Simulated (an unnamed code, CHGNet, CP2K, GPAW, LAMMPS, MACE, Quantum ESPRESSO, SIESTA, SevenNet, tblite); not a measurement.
## Glassy 69SiO2-19Al2O3-6SrO-6Li2O (mol %) (106 atoms) in CP2K

How do the settings of CP2K change the result for glassy 69SiO2-19Al2O3-6SrO-6Li2O (mol %) (106 atoms)? A plane-wave run serves as the yardstick.

Calculated with CP2K 2026.2; the method is named at each step.

### Step 1. The structure

The cell holds 106 atoms: 22 Si, 12 Al, 2 Sr, 4 Li and 66 O. Cell: a = 10.593 Å, b = 10.593 Å, c = 10.593 Å, α = 90.0°, β = 90.0°, γ = 90.0°. 106 atoms (22 Si, 12 Al, 2 Sr, 4 Li, 66 O) placed at random at 3.07 g/cm³, melted at 4000 K for 10 ps at fixed volume with the Morse and Coulomb pair potential with partial charges (Pedone, Malavasi, Menziani, Cormack and Segre, J. Phys. Chem. B 110, 11780 (2006)). Quenched from 4000 K to 300 K at 50 K/ps and fixed volume, held 5 ps.

The yardstick, on the same geometry:

```
method                                           : Kohn-Sham DFT, PBE, SSSP efficiency 1.3.0 pseudopotentials, plane waves (Quantum ESPRESSO 7.5); sssp-pbe-1.3.0-efficiency, cutoffs 60/480 Ry, Γ point
r.m.s. force component                           : 1.372 eV/Å
longest force                                    : 5.821 eV/Å
pressure                                         : 7.086 GPa
gap (highest filled to lowest empty level) : 3.29 eV
time                                             : 4.2 min on 4 MPI ranks of Arm Neoverse V1, shared host
CPU time                                         : 17 min
```

### Step 2. PBE, DZVP-MOLOPT-SR, 800/50 Ry, OT DIIS

Method: Kohn-Sham DFT, PBE, GTH-PBE pseudopotentials, Gaussian and plane waves, DZVP-MOLOPT-SR-GTH, orbital transformation.

Contents of input.inp:

```
&GLOBAL
  PROJECT cell
  RUN_TYPE ENERGY_FORCE
  PRINT_LEVEL LOW
&END GLOBAL
&FORCE_EVAL
  METHOD QS
  STRESS_TENSOR ANALYTICAL
  &DFT
    BASIS_SET_FILE_NAME BASIS_MOLOPT
    POTENTIAL_FILE_NAME GTH_POTENTIALS
    &MGRID
      CUTOFF 800
      REL_CUTOFF 50
      NGRIDS 5
    &END MGRID
    &QS
      EPS_DEFAULT 1.0E-12
    &END QS
    &SCF
      SCF_GUESS ATOMIC
      EPS_SCF 1.0E-06
      MAX_SCF 30
      &OT
        MINIMIZER DIIS
        PRECONDITIONER FULL_ALL
        ENERGY_GAP 0.001
      &END OT
      &OUTER_SCF
        EPS_SCF 1.0E-06
        MAX_SCF 8
      &END OUTER_SCF
      &PRINT
        &RESTART OFF
        &END RESTART
      &END PRINT
    &END SCF
    &XC
      &XC_FUNCTIONAL PBE
      &END XC_FUNCTIONAL
    &END XC
    &PRINT
      &MULLIKEN ON
      &END MULLIKEN
      &HIRSHFELD ON
        SHAPE_FUNCTION DENSITY
      &END HIRSHFELD
      &MO_CUBES
        NHOMO 1
        NLUMO 4
        WRITE_CUBE F
      &END MO_CUBES
    &END PRINT
  &END DFT
  &SUBSYS
    &CELL
      A 10.59320 0.00000 0.00000
      B 0.00000 10.59320 0.00000
      C 0.00000 0.00000 10.59320
    &END CELL
    &COORD
      SCALED
      Si 0.74727 0.68179 0.16106
      Si 0.13317 0.38035 0.42581
      Si 0.36192 0.91756 0.71849
      Si 0.75252 0.97896 0.52865
      Si 0.53450 0.56813 0.61881
      Si 0.62049 0.16968 0.25414
      Si 0.27253 0.45919 0.85625
      Si 0.84509 0.47558 0.99851
      Si 0.43804 0.71130 0.93241
      Si 0.87164 0.30778 0.23130
      Si 0.47196 0.92515 0.45376
      Si 0.89451 0.45648 0.56162
      Si 0.67349 0.50362 0.35373
      Si 0.13975 0.09629 0.68531
      Si 0.69056 0.76042 0.77594
      Si 0.36723 0.19812 0.49808
      Si 0.89968 0.05378 0.96424
      Si 0.48555 0.37729 0.13729
      Si 0.66363 0.95442 0.08992
      Si 0.33066 0.08404 0.04943
      Si 0.10738 0.86220 0.27904
      Si 0.38432 0.85015 0.20339
      Al 0.64476 0.24406 0.56034
      Al 0.42138 0.21193 0.78870
      Al 0.22289 0.60926 0.62034
      Al 0.18359 0.46377 0.13236
      Al 0.01407 0.62283 0.80252
      Al 0.64259 0.07034 0.81462
      Al 0.62180 0.38252 0.86153
      Al 0.03506 0.71073 0.04975
      Al 0.96790 0.73817 0.51432
      Al 0.97669 0.09845 0.41846
      Al 0.12773 0.22693 0.97559
      Al 0.14000 0.89848 0.89320
      Sr 0.90923 0.27071 0.74424
      Sr 0.35805 0.60524 0.35086
      Li 0.93398 0.87483 0.73366
      Li 0.99583 0.58671 0.26894
      Li 0.06234 0.11958 0.19048
      Li 0.69913 0.73149 0.46513
      O 0.37242 0.80532 0.82610
      O 0.96561 0.22265 0.30842
      O 0.37587 0.98994 0.16562
      O 0.08958 0.00230 0.34132
      O 0.79713 0.11004 0.86899
      O 0.47986 0.26283 0.57061
      O 0.99024 0.96036 0.87724
      O 0.62162 0.91885 0.48722
      O 0.38560 0.16838 0.94609
      O 0.58644 0.70601 0.88471
      O 0.53488 0.38748 0.99766
      O 0.73457 0.56412 0.07116
      O 0.41470 0.07176 0.44123
      O 0.35059 0.44685 0.15950
      O 0.09972 0.74548 0.89806
      O 0.71468 0.10164 0.61012
[... 46 atom lines left out ...]
      O 0.49852 0.23702 0.18638
      O 0.69879 0.64088 0.30104
      O 0.38515 0.60480 0.59984
      O 0.36551 0.58114 0.90232
    &END COORD
    &KIND Si
      BASIS_SET DZVP-MOLOPT-SR-GTH-q4
      POTENTIAL GTH-PBE-q4
    &END KIND
    &KIND Al
      BASIS_SET DZVP-MOLOPT-SR-GTH-q3
      POTENTIAL GTH-PBE-q3
    &END KIND
    &KIND Sr
      BASIS_SET DZVP-MOLOPT-SR-GTH-q10
      POTENTIAL GTH-PBE-q10
    &END KIND
    &KIND Li
      BASIS_SET DZVP-MOLOPT-SR-GTH-q3
      POTENTIAL GTH-PBE-q3
    &END KIND
    &KIND O
      BASIS_SET DZVP-MOLOPT-SR-GTH-q6
      POTENTIAL GTH-PBE-q6
    &END KIND
  &END SUBSYS
  &PRINT
    &FORCES ON
    &END FORCES
    &STRESS_TENSOR ON
    &END STRESS_TENSOR
  &END PRINT
&END FORCE_EVAL
```

On the command line:

```bash
OMP_NUM_THREADS=1 mpirun -np 4 cp2k.psmp -i input.inp > output.txt
```

Numbers of over 12 decimals in the logs are rounded to 6 here.

Output:

```text
CP2K| version string:                                       CP2K version 2026.2
 CP2K| Input file name                                                 input.inp
 GLOBAL| Basis set file name                                        BASIS_MOLOPT
 GLOBAL| Potential file name                                      GTH_POTENTIALS
 GLOBAL| Run type                                                   ENERGY_FORCE
 GLOBAL| Total number of message passing processes                             4
 GLOBAL| Number of threads for this process                                    1
 TOTAL NUMBERS AND MAXIMUM NUMBERS
  Total number of            - Atomic kinds:                                   5
                             - Atoms:                                        106
                             - Shell sets:                                   106
                             - Shells:                                       528
                             - Primitive Cartesian functions:                498
                             - Cartesian basis functions:                   1454
                             - Spherical basis functions:                   1352
  Maximum angular momentum of- Orbital basis functions:                        2
                             - Local part of the GTH pseudopotential:          6
                             - Non-local part of the GTH pseudopotential:      3
 SCF PARAMETERS         Density guess:                                    ATOMIC
                        max_scf:                                              30
                        eps_scf:                                        1.00E-06
                        Outer loop SCF in use
                        eps_scf                                         1.00E-06
                        max_scf                                                8
 Extrapolation method: initial_guess
 Number of electrons:                                                        552
[... lines left out ...]
  Step     Update method      Convergence         Total energy    Change
[... lines left out ...]
  Total energy:                                             -1266.322746
[... lines left out ...]
                                         using   7 DIIS vectors
                                         safer DIIS on
  Preconditioner : FULL_ALL            : diagonalization, state selective
  Precond_solver : DEFAULT
  stepsize       :    0.15000000                  energy_gap     :    0.00100000
  eps_taylor     :   0.10000E-15                  max_taylor     :             4
  ----------------------------------- OT ---------------------------------------
  Step     Update method      Convergence         Total energy    Change
[...]
3 OT DIIS     0.15E+00     0.00001107     -1266.3231038680 -5.08E-05
     4 OT DIIS     0.15E+00     0.00000061     -1266.3231056074 -1.74E-06
  *** SCF run converged in     4 steps ***
  Electronic density on regular grids:       -552.0000000000       -0.0000000000
  Core density on regular grids:              551.9999999996       -0.0000000004
  Total charge density on r-space grids:       -0.0000000005
  Total charge density g-space grids:          -0.0000000005
  Overlap energy of the core charge distribution:               1.48773e-06
  Self energy of the core charge distribution:              -3177.036278
  Core Hamiltonian energy:                                    891.598349
  Hartree energy:                                            1311.026595
  Exchange-correlation energy:                               -291.911773
  Total energy:                                             -1266.323106
  outer SCF iter =    2 RMS gradient =   0.61E-06 energy =      -1266.3231056074
  outer SCF loop converged in   2 iterations or   34 steps
 !-----------------------------------------------------------------------------!
                     Mulliken Population Analysis
 #  Atom  Element  Kind  Atomic population                           Net charge
       1     Si       1          3.198509                              0.801491
       2     Si       1          3.249824                              0.750176
       3     Si       1          3.103385                              0.896615
[...]
105     O        5          6.610901                             -0.610901
     106     O        5          6.436237                             -0.436237
 # Total charge                            552.000000                 -0.000000
 !-----------------------------------------------------------------------------!
 !-----------------------------------------------------------------------------!
                           Hirshfeld Charges
  #Atom  Element  Kind  Ref Charge     Population                    Net charge
      1       Si     1       4.000          3.478                         0.522
      2       Si     1       4.000          3.461                         0.539
      3       Si     1       4.000          3.416                         0.584
[...]
105       O      5       6.000          6.312                        -0.312
    106       O      5       6.000          6.266                        -0.266
  Total Charge                                                            0.000
 !-----------------------------------------------------------------------------!
  Eigenvalues of the occupied subspace spin            1
      -1.49312526     -1.46855289     -1.46560247     -1.44159350
      -1.12677469     -1.07841446     -0.63189139     -0.61684235
      -0.61477178     -0.59940063     -0.59488198     -0.59060098
[...]
0.15265939      0.15363738      0.16745601      0.16920391
 Fermi Energy [eV] :    4.604273
  Using OT eigensolver for additional unoccupied orbitals spin            1
  Lowest Eigenvalues of the unoccupied subspace spin            1
 OT| Eigensolver reached convergence in 277 iterations
       0.28524144      0.32375547      0.33150224      0.33581262
 HOMO - LUMO gap [eV] :    3.157542
 ENERGY| Total FORCE_EVAL ( QS ) energy [hartree]          -1266.323106
 FORCES| Atomic forces [hartree/bohr]
 FORCES|   Atom     x               y               z               |f|
 FORCES|      1  1.27893117E-02  2.43656796E-02 -1.97201273E-02   3.38546342E-02
 FORCES|      2  5.10747794E-02  2.15740833E-02  8.40812934E-03   5.60782560E-02
 FORCES|      3  1.82969897E-02  1.86086538E-02  2.45736624E-02   3.58458744E-02
[...]
FORCES|    105  2.08953476E-02  2.96009117E-03 -1.39626542E-02   2.53048098E-02
 FORCES|    106 -1.13683749E-02 -2.93908387E-02  1.24479800E-02   3.38823487E-02
 FORCES| Sum    -1.88262045E-03 -1.16648899E-03  1.24377707E-03
 FORCES| Total atomic force                                       2.54006648E-03
 STRESS| Analytical stress tensor [bar]
 STRESS|                        x                   y                   z
 STRESS|      x        5.62781144808E+04   2.12699171852E+04   2.15449163545E+04
 STRESS|      y        2.12699171852E+04   8.91831987893E+04  -2.15557888306E+04
 STRESS|      z        2.15449163545E+04  -2.15557888306E+04   5.78529959654E+04
 STRESS| 1/3 Trace                                             6.77714364119E+04
```

Banners, paths, timers and routine set-up lines are dropped from the logs unmarked, and long logs keep their key lines alone; longer cuts are marked.

Compared with the plane-wave run:

```yaml
r_m_s_force_component: 1.364 eV/Å
r_m_s_difference_of_force_components: 98.57 meV/Å
longest_difference_of_force_vectors: 385.1 meV/Å
force_difference_over_r_m_s_force: 7.184 %
slope_of_forces_against_the_reference_s: 0.9917
correlation_of_force_components: 0.9974
spacing_of_highest_filled_and_lowest_empty_level: 3.158 eV
gap_difference: -0.1327 eV
pressure: 6.777 GPa
pressure_difference: -0.3092 GPa
```

Length of the force difference by element (eV/Å):

```csv
element,atoms,mean,most
Al,12,0.15,0.32
Li,4,0.074,0.090
O,66,0.12,0.28
Si,22,0.26,0.39
Sr,2,0.13,0.14
```

A closer look about Si7, which bears the longest force: 9 atoms, nearest first, numbered in the order of the input, with positions taken from that point.

```csv
atom,x,y,z,distance (Å),bonds,Hirshfeld charge (e),Fx,Fy,Fz (eV/Å)
Si7,0.00,0.00,0.00,0.00,4,0.55,-0.28,4.25,3.44
O72,0.69,-1.14,-0.64,1.48,2,-0.32,2.22,-2.82,-2.83
O61,-1.00,0.83,-0.93,1.60,3,-0.27,-1.15,0.63,-0.86
O106,0.98,1.29,0.49,1.70,2,-0.27,-0.58,-1.51,0.64
O65,-0.91,-0.67,1.28,1.71,3,-0.25,-1.29,-0.64,-0.42
Al25,-0.53,1.59,-2.50,3.01,4,0.54,-1.86,-1.04,0.76
Al26,-0.94,0.05,2.92,3.07,4,0.49,1.32,0.98,0.51
Al24,1.58,-2.62,-0.72,3.14,4,0.49,-0.18,-1.25,0.24
Al33,-1.53,-2.46,1.26,3.16,4,0.52,2.30,-0.44,-0.13
```

Forces lie 7.2 % from the reference's.

### Step 3. PBE, SZV-MOLOPT-SR, 800/50 Ry, TRS4 filter 1e-06, SCF 1e-06

Method: Kohn-Sham DFT, PBE, GTH-PBE pseudopotentials, Gaussian and plane waves, SZV-MOLOPT-SR-GTH, linear-scaling purification of the density matrix.

Contents of input.inp:

```
&GLOBAL
  PROJECT cell
  RUN_TYPE ENERGY_FORCE
  PRINT_LEVEL LOW
&END GLOBAL
&FORCE_EVAL
  METHOD QS
  STRESS_TENSOR ANALYTICAL
  &DFT
    BASIS_SET_FILE_NAME BASIS_MOLOPT
    POTENTIAL_FILE_NAME GTH_POTENTIALS
    &MGRID
      CUTOFF 800
      REL_CUTOFF 50
      NGRIDS 5
    &END MGRID
    &QS
      EPS_DEFAULT 1.0E-10
      LS_SCF T
    &END QS
    &LS_SCF
      PURIFICATION_METHOD TRS4
      EPS_FILTER 1.0E-06
      EPS_SCF 1.0E-06
      MAX_SCF 60
      S_PRECONDITIONER ATOMIC
      MIXING_FRACTION 0.45
      REPORT_ALL_SPARSITIES F
    &END LS_SCF
    &XC
      &XC_FUNCTIONAL PBE
      &END XC_FUNCTIONAL
    &END XC
    &PRINT
      &MULLIKEN ON
      &END MULLIKEN
    &END PRINT
  &END DFT
  &SUBSYS
    &CELL
      A 10.59320 0.00000 0.00000
      B 0.00000 10.59320 0.00000
      C 0.00000 0.00000 10.59320
    &END CELL
    &COORD
      Si 7.91598 7.22234 1.70614
      Si 1.41070 4.02912 4.51069
      Si 3.83389 9.71990 7.61111
      Si 7.97159 10.37032 5.60010
      Si 5.66207 6.01831 6.55518
      Si 6.57297 1.79745 2.69216
      Si 2.88696 4.86429 9.07043
      Si 8.95221 5.03791 10.57742
      Si 4.64025 7.53494 9.87721
      Si 9.23346 3.26038 2.45021
      Si 4.99957 9.80030 4.80677
      Si 9.47572 4.83558 5.94935
      Si 7.13441 5.33495 3.74713
      Si 1.48040 1.02002 7.25963
      Si 7.31524 8.05528 8.21969
      Si 3.89014 2.09872 5.27626
      Si 9.53049 0.56970 10.21439
      Si 5.14353 3.99671 1.45434
      Si 7.02997 10.11036 0.95254
      Si 3.50275 0.89025 0.52362
[... 82 atom lines left out ...]
      O 5.28092 2.51080 1.97436
      O 7.40242 6.78897 3.18898
      O 4.07997 6.40677 6.35423
      O 3.87192 6.15613 9.55846
    &END COORD
    &KIND Si
      BASIS_SET SZV-MOLOPT-SR-GTH-q4
      POTENTIAL GTH-PBE-q4
    &END KIND
    &KIND Al
      BASIS_SET SZV-MOLOPT-SR-GTH-q3
      POTENTIAL GTH-PBE-q3
    &END KIND
    &KIND Sr
      BASIS_SET SZV-MOLOPT-SR-GTH-q10
      POTENTIAL GTH-PBE-q10
    &END KIND
    &KIND Li
      BASIS_SET SZV-MOLOPT-SR-GTH-q3
      POTENTIAL GTH-PBE-q3
    &END KIND
    &KIND O
      BASIS_SET SZV-MOLOPT-SR-GTH-q6
      POTENTIAL GTH-PBE-q6
    &END KIND
  &END SUBSYS
  &PRINT
    &FORCES ON
    &END FORCES
    &STRESS_TENSOR ON
    &END STRESS_TENSOR
  &END PRINT
&END FORCE_EVAL
```

On the command line:

```bash
OMP_NUM_THREADS=2 cp2k.psmp -i input.inp > output.txt
```

Output:

```text
CP2K| version string:                                       CP2K version 2026.2
 CP2K| Input file name                                                 input.inp
 GLOBAL| Basis set file name                                        BASIS_MOLOPT
 GLOBAL| Potential file name                                      GTH_POTENTIALS
 GLOBAL| Run type                                                   ENERGY_FORCE
 GLOBAL| Total number of message passing processes                             1
 GLOBAL| Number of threads for this process                                    2
 TOTAL NUMBERS AND MAXIMUM NUMBERS
  Total number of            - Atomic kinds:                                   5
                             - Atoms:                                        106
[... lines left out ...]
 Re-scaling the density matrix to get the right number of electrons
[... lines left out ...]
 SCF run converged in     5 steps.
 !-----------------------------------------------------------------------------!
                     Mulliken Population Analysis
 #  Atom  Element  Kind  Atomic population                           Net charge
       1     Si       1          2.362167                              1.637833
       2     Si       1          2.481925                              1.518075
       3     Si       1          2.395184                              1.604816
[...]
105     O        5          6.876378                             -0.876378
     106     O        5          6.825671                             -0.825671
 # Total charge                            552.000382                 -0.000382
 !-----------------------------------------------------------------------------!
 ENERGY| Total FORCE_EVAL ( QS ) energy [hartree]          -1258.836662
 FORCES| Atomic forces [hartree/bohr]
 FORCES|   Atom     x               y               z               |f|
 FORCES|      1 -1.88868076E-02  5.46911012E-02 -9.90453448E-03   5.87020260E-02
 FORCES|      2  4.99026914E-02 -9.02757089E-03  1.05998230E-02   5.18086083E-02
 FORCES|      3  6.20876919E-03 -1.06844303E-02  2.51418450E-02   2.80146075E-02
[...]
FORCES|    105 -1.48260390E-02  1.27332373E-02 -2.20162402E-02   2.94391168E-02
 FORCES|    106 -1.77959639E-02 -4.56091546E-02  1.25001370E-02   5.05286527E-02
 FORCES| Sum    -1.97197549E-03 -1.64037157E-03  1.67429236E-03
 FORCES| Total atomic force                                       3.06312930E-03
 STRESS| Analytical stress tensor [bar]
 STRESS|                        x                   y                   z
 STRESS|      x        2.93748913276E+05   1.07506822969E+04   2.09866153703E+04
 STRESS|      y        1.07506822969E+04   3.33118736735E+05  -3.28986204423E+04
 STRESS|      z        2.09866153703E+04  -3.28986204423E+04   2.91304418515E+05
 STRESS| 1/3 Trace                                             3.06057356176E+05
```

Compared with the plane-wave run:

```
r.m.s. force component                          : 2.077 eV/Å
r.m.s. difference of force components           : 1044 meV/Å
longest difference of force vectors             : 3713 meV/Å
force difference over r.m.s. force              : 76.09 %
slope of forces against the reference's         : 1.356
correlation of force components                 : 0.8959
pressure                                        : 30.61 GPa
pressure difference                             : 23.52 GPa
energy less the same-level run's                : 0.0538 meV/atom
r.m.s. force difference from the same-level run : 10.31 meV/Å
```

This is a coarse setting, run to see what it loses.

Against the first run (7.2 %), the force difference from the reference is 76 % (5 SCF steps against 34).

[end of part 1 of 3]

[Also dropped from logs without a mark: logging warnings of Python, and SIESTA's first energy breakdown and zero terms.]

[Logs are printed without paths, hosts, clocks, repeated set-up lines and the standing remarks that a program may print on its own settings, such as how far it seeks lower states.]

[Hosts, paths, dates, database ids (printed as entryN), source tags and the programs' standing remarks are cut or masked in the printed files.]
